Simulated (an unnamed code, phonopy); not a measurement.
Computed results, one entry a study.

```
CdS (Greenockite, P6_3mc): phonons against volume
1.0
     4.07353    0.00000    0.00000
    -2.03677    3.52778    0.00000
     0.00000    0.00000    6.63825
Cd S
2 2
Direct
  0.33333 0.66667 0.99946
  0.66667 0.33333 0.49946
  0.33333 0.66667 0.37554
  0.66667 0.33333 0.87554
# method: DFT LDA, scalar-relativistic, plane waves, PAW
# program: the unnamed code and phonopy 4.10.0
# settings of one run: cutoff 420 eV, 9×9×4 k-mesh, fixed occupations, 3×3×2 q-mesh
# cost: 14 runs, 36 min in all on 4 threads of Intel Xeon Platinum 8375C at 2.90GHz (Ice Lake), shared host (the runs of this entry)
# notes: The database entry behind the starting cell differs from later determinations by our own check (about 0.35 % long). The program’s warnings: field response mesh resolution and phonon interpolation lacks quadrupole term. The log warns that the k-mesh is coarse for the response calculation and asks for a check on a denser one.
# volume expansion coefficient at 300 K: 10.5 1e-6/K
# isothermal bulk modulus at 300 K: 62.97 GPa
# C_P at 300 K: 23.10 J/mol-atom/K
# Grüneisen parameter at 300 K: 0.414
# mean mode Grüneisen parameter at 300 K: 0.376
```

[Logs are printed without paths, hosts, clocks, repeated set-up lines and the standing remarks that a program may print on its own settings, such as how far it seeks lower states.]

[Hosts, paths, dates, database ids (printed as entryN), source tags and the programs' standing remarks are cut or masked in the printed files.]

[A step with changed settings may run another functional than the one named; its input shows which.]
